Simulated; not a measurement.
# SnPHO3 (Cc): bands and screening cutoff converge together

Can the band sum of G0W0 be converged at a fixed screening cutoff? A test on SnPHO3 (Cc).

Calculated with an electronic-structure code; G0W0 on PBE, plane waves, PAW; PAW set soft_1.

## (1) The structure

The structure is monoclinic, space group Cc (No. 9). The conventional cell has a = 7.076 Å, b = 12.347 Å, c = 4.682 Å, α = 90.00°, β = 120.93°, γ = 90.00°. Nearest to Sn lie 3 O at 2.17 to 2.24 Å. H has 1 P at 1.41 Å nearest. P has 1 H at 1.41 Å and 3 O at 1.54 to 1.55 Å nearest. Nearest to O lie 1 P at 1.54 Å and 1 Sn at 2.24 Å. O has 1 P at 1.54 Å and 1 Sn at 2.17 Å nearest. Nearest to O lie 1 P at 1.55 Å and 1 Sn at 2.19 Å. Farther neighbours and most contacts between anions are not listed.

Geometry: measured cell, ions relaxed with PBE. The runs that relaxed it are not among those shown.

## (2) 140 empty bands, screening to 50 eV

Now the one-shot GW correction: screening in the RPA, then the self-energy of the levels asked for. This step takes PAW set soft_1 files.

input.yaml

```yaml
crystal:
  lattice:
    - [3.53785, -6.1734, 0.0]
    - [3.53785, 6.1734, 0.0]
    - [-2.4064519505, 0.0, 4.0161146174]
  atoms:
    - { symbol: Sn, position: [0.0346348397, 0.7576168482, 0.9413116492] }
    - { symbol: Sn, position: [0.7576168482, 0.0346348397, 0.4413116492] }
    - { symbol: H, position: [0.4125363365, 0.3019608886, 0.896928282] }
    - { symbol: H, position: [0.3019608886, 0.4125363365, 0.396928282] }
    - { symbol: P, position: [0.6386177545, 0.3656956079, 0.108934328] }
    - { symbol: P, position: [0.3656956079, 0.6386177545, 0.608934328] }
    - { symbol: O, position: [0.762687513, 0.6070401173, 0.4190579079] }
    - { symbol: O, position: [0.6070401173, 0.762687513, 0.9190579079] }
    - { symbol: O, position: [0.5656347291, 0.1431609431, 0.173991049] }
    - { symbol: O, position: [0.1431609431, 0.5656347291, 0.673991049] }
    - { symbol: O, position: [0.7922713772, 0.3988630448, 0.916646784] }
    - { symbol: O, position: [0.3988630448, 0.7922713772, 0.416646784] }
kpoints:
  mp_grid: { grid: [2, 2, 4] }
hamiltonian:
  xc: pbe
  pseudopotentials: { kind: paw, paw: { folder: soft_1 } }
scf:
  occupations: { method: fixed }
gw:
  n_empty_bands: 140
  ecut_chi: 50
  qp_bands: [v4, c4]
  qp_kpoints: band_edges
  screening: { model: contour_deformation }
```

Started as:

```
$ dft run input.yaml --threads 2 --pin off --max-ram 92160MiB --backend cuda --events-out ev --progress --plain --runs-dir out --devices 1 --max-vram 13GiB
```

Numbers of over 12 decimals in the logs are rounded to 6 here.

What it wrote:

```text
GPUs: using 1 of 1 available (devices: 1).
Engine: dft, x86_64-unknown-linux-gnu
Pseudopotentials: kind: paw
Pseudopotential: Sn, paw, valence charge 14, recommended cutoff 420 eV (normal), soft_1/Sn.paw
Pseudopotential: H, paw, valence charge 1, recommended cutoff 420 eV (normal), soft_1/H.paw
Pseudopotential: P, paw, valence charge 5, recommended cutoff 420 eV (normal), soft_1/P.paw
Pseudopotential: O, paw, valence charge 6, recommended cutoff 420 eV (normal), soft_1/O.paw
Functional definition: PBE
  parameter kappa = 0.804
  parameter beta = 0.066725
  exchange = pbe_x(kappa = kappa, mu = beta*pi^2/3)
  correlation = pbe_c(beta = beta)
device memory: the entry about to start is reckoned to put 2.1 GiB on a device that reports 57.9 GiB free (of which the cap on the GPU budget leaves the run 13.0 GiB)
GPU FFT provider: cuFFT
GPU libraries: cuBLAS 13.8.2, cuFFT 12.4.0, cuSOLVER 12.3.4
Crystal: 12 atoms, lattice volume = 175.428 Å³
Basis set: ecut = 420 eV, 3423 PW (Γ)
Bands: 50, of which v1, the nominal top of the filled ones, is band 38 counted from 1 (37 counted from 0)
Symmetry: 2 space group operations
Space group: Cc (ITA 9), of the structure as read, at distance tolerance 5.6e-5 Å
k-points: 9 of 16 (time reversal used)
Non-local potential: Sn, projectors of the file, l = 0: 2, l = 1: 2, l = 2: 2, l = 3: 1
Non-local potential: H, projectors of the file, l = 0: 2, l = 1: 1
Non-local potential: P, projectors of the file, l = 0: 2, l = 1: 2, l = 2: 1
Non-local potential: O, projectors of the file, l = 0: 2, l = 1: 2, l = 2: 1
PAW form: soft (Blöchl's): semilocal exchange-correlation on the pseudo side does not see the compensation charge
PAW one-centre angular grid: Sn, 590 points (default); XC on 64 Gauss nodes
PAW one-centre angular grid: H, 110 points (default); XC on 64 Gauss nodes
PAW one-centre angular grid: P, 110 points (default); XC on 64 Gauss nodes
PAW one-centre angular grid: O, 110 points (default); XC on 64 Gauss nodes
Initial density: superposition of atomic densities (chi_scale 0.1, normalization cell, long waves kept (reshape's long-wave potential 0.29 eV rms))
Initial wavefunctions: pseudopotential atomic-orbital guess
GPU buffer pool allocated for 73728 grid points (all kernels)
GPU transforms: local potential and band sums: pruned to the plane-wave sphere, on 48×48×32
Functional: x = pbe(κ = 0.804, μ = 0.219515), c = pbe(β = 0.066725)
SCF iter   1: F=—  HF=-17002.346185 eV  |F-HF|=—  |Δ(HF+E_count)|=         —  Δρ=7.79e-2  dr2=9.51e0  ethr=3.10e-3  ⟨swp⟩=5.0  Hψ=1792  notcnv=0  defer=78
preconditioner: auto → Resta (q_TF=auto, 2.373 Å⁻¹)  ε∞=2.9  [insulator: Δε(μ)=3.884 eV  Ē_g=17.947 eV  n_scr=42 (ndim 8)  ℏωp=24.4 eV  f_vac=0.044  ε∞_Penn≈2.9]
SCF iter   2: F=—  HF=-16999.949198 eV  |F-HF|=—  |Δ(HF+E_count)|=    2.40e0  Δρ=3.60e-2  dr2=1.68e0  ethr=3.10e-3  ⟨swp⟩=3.0  Hψ=945  notcnv=0  defer=85
SCF iter   3: F=—  HF=-16999.610321 eV  |F-HF|=—  |Δ(HF+E_count)|=   3.39e-1  Δρ=1.45e-2  dr2=3.39e-1  ethr=2.21e-3  ⟨swp⟩=3.8  Hψ=791  notcnv=0  defer=90
SCF iter   4: F=—  HF=-16999.555424 eV  |F-HF|=—  |Δ(HF+E_count)|=   5.49e-2  Δρ=3.55e-3  dr2=1.79e-2  ethr=4.46e-4  ⟨swp⟩=2.3  Hψ=755  notcnv=0  defer=90
SCF iter   5: F=—  HF=-16999.562266 eV  |F-HF|=—  |Δ(HF+E_count)|=   6.84e-3  Δρ=1.06e-3  dr2=1.89e-3  ethr=2.36e-5  ⟨swp⟩=3.0  Hψ=641  notcnv=0  defer=90
SCF iter   6: F=—  HF=-16999.563985 eV  |F-HF|=—  |Δ(HF+E_count)|=   1.72e-3  Δρ=9.17e-4  dr2=1.27e-3  ethr=2.49e-6  ⟨swp⟩=3.0  Hψ=712  notcnv=0  defer=90
SCF iter   7: F=—  HF=-16999.563984 eV  |F-HF|=—  |Δ(HF+E_count)|=   1.53e-6  Δρ=1.70e-4  dr2=4.43e-5  ethr=1.68e-6  ⟨swp⟩=2.1  Hψ=615  notcnv=0  defer=90
SCF iter   8: F=—  HF=-16999.564060 eV  |F-HF|=—  |Δ(HF+E_count)|=   7.62e-5  Δρ=3.64e-5  dr2=2.59e-6  ethr=5.83e-8  ⟨swp⟩=2.7  Hψ=683  notcnv=0  defer=84
[...]
device memory: the entry about to start is reckoned to put 3.0 GiB on a device that reports 59.4 GiB free (of which the cap on the GPU budget leaves the run 13.0 GiB)
NSCF: frozen V_eff on 9 k-points
G₀W₀ screening: q 1/9
[... further progress lines ...]
device memory: the entry about to start is reckoned to put 0.9 GiB on a device that reports 53.6 GiB free (of which the cap on the GPU budget leaves the run 13.0 GiB)
NSCF: frozen V_eff on 1 k-points
device memory: the entry about to start is reckoned to put 0.9 GiB on a device that reports 53.2 GiB free (of which the cap on the GPU budget leaves the run 13.0 GiB)
NSCF: frozen V_eff on 1 k-points
device memory: the entry about to start is reckoned to put 0.9 GiB on a device that reports 53.1 GiB free (of which the cap on the GPU budget leaves the run 13.0 GiB)
NSCF: frozen V_eff on 1 k-points
device memory: the entry about to start is reckoned to put 0.8 GiB on a device that reports 53.1 GiB free (of which the cap on the GPU budget leaves the run 13.0 GiB)
NSCF: frozen V_eff on 1 k-points
SCF converged after 11 iterations
Free energy (F): -16999.564067 eV
Harris-Foulkes:  -16999.564067 eV  (|F-HF|=4.89e-9)
Internal energy: -16999.564067 eV  (E = F + TS)
E sigma→0 (E₀):  -16999.564067 eV
Fermi energy:    4.551416 eV
--- Per-component energies (eV) ---
  E_band       = -466.078454
  E_kinetic    = 1532.912107
  E_local      = -6093.872515  (includes V_loc(G=0)·N_el)
  E_nonlocal   = 665.668801
  E_hartree    = 2604.420075
  E_xc         = -848.729457
  E_vxc        = -857.810431  (∫ρ·V_xc dr)
  E_paw        = -10831.572988  (= ΣΔE_a)
  E_vpaw       = -921.822138  (= ΣTr[D̂ρ^β])
  E_aug_tail   = 0.003085  (compensation charges beyond the density's cutoff)
  E_ewald      = -4028.393175
  E_smearing   = -0.000000  (= −TS)
  E_closure    = 0.000000  (closes the sum)
  Σ components = -16999.564067   (vs F -16999.564067, Δ=0.00e0)
--- Band table (eV; the first three rows and the last of 9) ---
  k-point 0: bands = [... 34 lower, 2.7989, 2.8935, 3.7145, 4.5514, 8.3251, 9.5656, 9.6377, 9.8452, ... 8 higher]
  k-point 1: bands = [... 34 lower, 2.7632, 3.1447, 3.5445, 4.2663, 8.3206, 8.9760, 9.6202, 10.2104, ... 8 higher]
  k-point 2: bands = [... 34 lower, 3.1615, 3.1615, 3.7258, 3.7258, 8.1476, 8.1476, 10.0584, 10.0584, ... 8 higher]
  k-point 8: bands = [... 34 lower, 3.1697, 3.1697, 3.7717, 3.7717, 8.2024, 8.2024, 9.5552, 9.5552, ... 8 higher]
--- G₀W₀: contour deformation, 5 samples at zero and on the imaginary axis and 1 off it, 16 q-points, 140 empty bands' worth ---
  eigenvalues of the whole cell's RPA ε∞ on this k-mesh (on a slab, of 1 + 4πα/V) = 3.3082, 3.4362, 3.4802; static W/v taken at q = 0 is 0.292664
  gw.qp_kpoints: band_edges: 9 of 9 stored k-points solved, in 1 pass; an edge of the gap read off the rows below is read off those points alone
    ik  band        ε_KS         Σx   Σc(E_QP)       V_xc       Z   E_QP_lin       E_QP  E_QP is
     0    35      2.7989   -24.4958     4.5078   -19.1733  0.7683     1.9735     1.9843  root
     0    36      2.8935   -25.5053     4.9055   -19.7891  0.7588     2.0714     2.0828  root
     0    37      3.7145   -21.8878     3.2803   -17.8594  0.7857     2.9589     2.9664  root
     0    38      4.5514   -20.5090     2.3830   -17.5610  0.7963     3.9831     3.9865  root
     0    39      8.3251    -7.6778    -3.3119   -11.9599  0.8242     9.3059     9.2953  root
     0    40      9.5656    -9.4009    -3.3625   -13.9841  0.8100    10.8063    10.7862  root
     0    41      9.6377    -7.0314    -3.5588   -11.6809  0.8164    10.7449    10.7284  root
     0    42      9.8452    -8.6485    -3.4682   -13.3347  0.8095    11.0844    11.0631  root
     1    35      2.7632   -24.7850     4.6390   -19.3138  0.7635     1.9191     1.9310  root
     1    36      3.1447   -25.0706     4.6356   -19.6577  0.7638     2.3574     2.3674  root
     1    37      3.5445   -21.6340     3.2683   -17.6021  0.7839     2.7728     2.7808  root
     1    38      4.2663   -20.5917     2.5475   -17.4231  0.7938     3.6408     3.6453  root
     1    39      8.3206    -8.0308    -3.3002   -12.3324  0.8218     9.3334     9.3219  root
     1    40      8.9760    -7.6172    -3.2399   -11.8324  0.8151     9.9634     9.9513  root
[...]
8    38      3.7717   -20.8986     2.8148   -17.3880  0.7887     3.0698     3.0759  root
     8    39      8.2024    -7.5587    -3.1146   -11.5546  0.8233     9.0922     9.0837  root
     8    40      8.2024    -7.5587    -3.1146   -11.5546  0.8233     9.0922     9.0837  root
     8    41      9.5552    -8.3409    -3.4719   -12.9724  0.8149    10.7329    10.7148  root
     8    42      9.5552    -8.3409    -3.4719   -12.9724  0.8149    10.7329    10.7148  root
```

Elapsed: 9.8 s, on 1 × NVIDIA H100 80GB HBM3 (shared by 6 runs) with 2 threads of AMD EPYC 7R13 (Zen 3), shared host; peak memory 1.2 GiB.

This step gave:

```
bands summed                                 : 178
RPA ε∞ on this mesh (eigenvalues)            : 3.308, 3.436, 3.480
plane waves in the screening matrix          : 137
q-points in the mesh                         : 16
G0W0 gap on the mesh                         : 5.062 eV
k of the valence top                         : 0, 0, 0
k of the conduction bottom                   : 0, 0, -0.5
starting gap on the mesh                     : 3.596 eV
Z at the valence top                         : 0.7963
Z at the conduction bottom                   : 0.8221
least direct G0W0 gap on the computed points : 5.309 eV
```

The gap on the mesh goes from 3.60 eV to 5.06 eV, a correction of +1.47 eV. Between the two edge states, bare exchange in place of the xc potential would open the gap by 6.96 eV, and correlation takes back 5.49 eV.

## (3) 731 empty bands, screening to 50 eV

input.yaml: that of step 2 with these lines changed.

```diff
@@ -26,3 +26,3 @@
 gw:
-  n_empty_bands: 140
+  n_empty_bands: 731
   ecut_chi: 50
```

What it wrote:

```text
GPUs: using 1 of 1 available (devices: 1).
[...]
GPU FFT provider: cuFFT
GPU libraries: cuBLAS 13.8.2, cuFFT 12.4.0, cuSOLVER 12.3.4
Crystal: 12 atoms, lattice volume = 175.428 Å³
Basis set: ecut = 420 eV, 3423 PW (Γ)
Bands: 50, of which v1, the nominal top of the filled ones, is band 38 counted from 1 (37 counted from 0)
Symmetry: 2 space group operations
[...]
k-points: 9 of 16 (time reversal used)
[...]
0    42      9.8452    -8.6485    -3.7503   -13.3347  0.8093    10.7931    10.7811  root
[...]
8    39      8.2024    -7.5587    -3.3446   -11.5546  0.8233     8.8582     8.8537  root
     8    40      8.2024    -7.5587    -3.3446   -11.5546  0.8233     8.8582     8.8537  root
     8    41      9.5552    -8.3409    -3.7448   -12.9724  0.8147    10.4521    10.4419  root
     8    42      9.5552    -8.3409    -3.7448   -12.9724  0.8147    10.4521    10.4419  root
[key lines of the parts left out:]
SCF converged after 11 iterations
Free energy (F): -16999.564067 eV
Fermi energy:    4.551416 eV
```

Wall time 52 s (1 × NVIDIA H100 80GB HBM3 (shared by 6 runs) with 2 threads); peak memory 1.7 GiB.

Numbers from this step:

```yaml
bands_summed: 769
rpa_eps_infinity_on_this_mesh_eigenvalues: 3.314, 3.442, 3.486
plane_waves_in_the_screening_matrix: 137
g0w0_gap_on_the_mesh: 5.073 eV
k_of_the_valence_top: 0, 0, 0
k_of_the_conduction_bottom: 0, 0, -0.5
starting_gap_on_the_mesh: 3.596 eV
least_direct_g0w0_gap_on_the_computed_points: 5.312 eV
```

Against the run with 2×2×4 mesh, 140 empty bands, screening to 50 eV, PAW set soft_1 files, the gap moves by +0.011 eV.

## (4) 398 empty bands, screening to 100 eV

Bands and screening cutoff are moved together, since each hides the error of the other.

input.yaml: that of step 3 with these lines changed.

```diff
@@ -26,4 +26,4 @@
 gw:
-  n_empty_bands: 731
-  ecut_chi: 50
+  n_empty_bands: 398
+  ecut_chi: 100
   qp_bands: [v4, c4]
```

What it wrote:

```text
GPUs: using 1 of 1 available (devices: 1).
[...]
GPU FFT provider: cuFFT
GPU libraries: cuBLAS 13.8.2, cuFFT 12.4.0, cuSOLVER 12.3.4
Crystal: 12 atoms, lattice volume = 175.428 Å³
Basis set: ecut = 420 eV, 3423 PW (Γ)
Bands: 50, of which v1, the nominal top of the filled ones, is band 38 counted from 1 (37 counted from 0)
Symmetry: 2 space group operations
[...]
k-points: 9 of 16 (time reversal used)
[...]
0    42      9.8452    -8.6485    -3.7476   -13.3347  0.8058    10.7958    10.7838  root
[...]
8    39      8.2024    -7.5587    -3.3192   -11.5546  0.8205     8.8839     8.8790  root
     8    40      8.2024    -7.5587    -3.3192   -11.5546  0.8205     8.8839     8.8790  root
     8    41      9.5552    -8.3409    -3.7219   -12.9724  0.8114    10.4754    10.4648  root
     8    42      9.5552    -8.3409    -3.7219   -12.9724  0.8114    10.4754    10.4648  root
[key lines of the parts left out:]
SCF converged after 11 iterations
Free energy (F): -16999.564067 eV
Fermi energy:    4.551416 eV
```

Wall time 16 s (1 × NVIDIA H100 80GB HBM3 (shared by 6 runs) with 2 threads); peak memory 1.5 GiB; 18 s of CPU time.

The G0W0 gap on the mesh is 5.188 eV.

## (5) 2069 empty bands, screening to 100 eV

input.yaml: that of step 4 with these lines changed.

```diff
@@ -26,3 +26,3 @@
 gw:
-  n_empty_bands: 398
+  n_empty_bands: 2069
   ecut_chi: 100
```

What it wrote:

```text
GPUs: using 1 of 1 available (devices: 1).
[...]
GPU FFT provider: cuFFT
GPU libraries: cuBLAS 13.8.2, cuFFT 12.4.0, cuSOLVER 12.3.4
Crystal: 12 atoms, lattice volume = 175.428 Å³
Basis set: ecut = 420 eV, 3423 PW (Γ)
Bands: 50, of which v1, the nominal top of the filled ones, is band 38 counted from 1 (37 counted from 0)
Symmetry: 2 space group operations
[...]
k-points: 9 of 16 (time reversal used)
[...]
0    42      9.8452    -8.6485    -3.8837   -13.3347  0.8055    10.6562    10.6477  root
[...]
8    39      8.2024    -7.5587    -3.4278   -11.5546  0.8203     8.7739     8.7705  root
     8    40      8.2024    -7.5587    -3.4278   -11.5546  0.8203     8.7739     8.7705  root
     8    41      9.5552    -8.3409    -3.8528   -12.9724  0.8111    10.3415    10.3339  root
     8    42      9.5552    -8.3409    -3.8528   -12.9724  0.8111    10.3415    10.3339  root
[key lines of the parts left out:]
SCF converged after 11 iterations
Free energy (F): -16999.564067 eV
Fermi energy:    4.551416 eV
```

Elapsed: 4.5 min, on 1 × NVIDIA H100 80GB HBM3 (shared by 6 runs) with 2 threads; peak memory 4 GiB.

The G0W0 gap on the mesh is 5.222 eV.

## (6) 140 empty bands, screening to 150 eV

input.yaml: that of step 5 with these lines changed.

```diff
@@ -26,4 +26,4 @@
 gw:
-  n_empty_bands: 2069
-  ecut_chi: 100
+  n_empty_bands: 140
+  ecut_chi: 150
   qp_bands: [v4, c4]
```

What it wrote:

```text
GPUs: using 1 of 1 available (devices: 1).
[...]
GPU FFT provider: cuFFT
GPU libraries: cuBLAS 13.8.2, cuFFT 12.4.0, cuSOLVER 12.3.4
Crystal: 12 atoms, lattice volume = 175.428 Å³
Basis set: ecut = 420 eV, 3423 PW (Γ)
Bands: 50, of which v1, the nominal top of the filled ones, is band 38 counted from 1 (37 counted from 0)
Symmetry: 2 space group operations
[...]
k-points: 9 of 16 (time reversal used)
[...]
0    42      9.8452    -8.6485    -3.4261   -13.3347  0.8060    11.1279    11.1053  root
[...]
8    39      8.2024    -7.5587    -3.0537   -11.5546  0.8205     9.1542     9.1446  root
     8    40      8.2024    -7.5587    -3.0537   -11.5546  0.8205     9.1542     9.1446  root
     8    41      9.5552    -8.3409    -3.4053   -12.9724  0.8116    10.8015    10.7813  root
     8    42      9.5552    -8.3409    -3.4053   -12.9724  0.8116    10.8015    10.7813  root
[key lines of the parts left out:]
SCF converged after 11 iterations
Free energy (F): -16999.564067 eV
Fermi energy:    4.551416 eV
```

It took 19 s on 1 × NVIDIA H100 80GB HBM3 (shared by 6 runs) with 2 threads; peak memory 1.7 GiB; 23 s of CPU time.

The G0W0 gap on the mesh is 5.130 eV.

(Part 1 of 2 ends here.)

[Paths, hosts, dates, memory and timing lines, banners, echoed tables and standing remarks are left out of the program output.]

[Logs are printed without paths, hosts, clocks, repeated set-up lines and the standing remarks that a program may print on its own settings, such as how far it seeks lower states.]

[Runs of the session that timed out or met a known fault of the program may be left out.]

[Cells called generated may have been cut or substituted from an entry of the Crystallography Open Database or the Materials Project.]

[Hosts, paths, dates, database ids (printed as entryN), source tags and the programs' standing remarks are cut or masked in the printed files.]
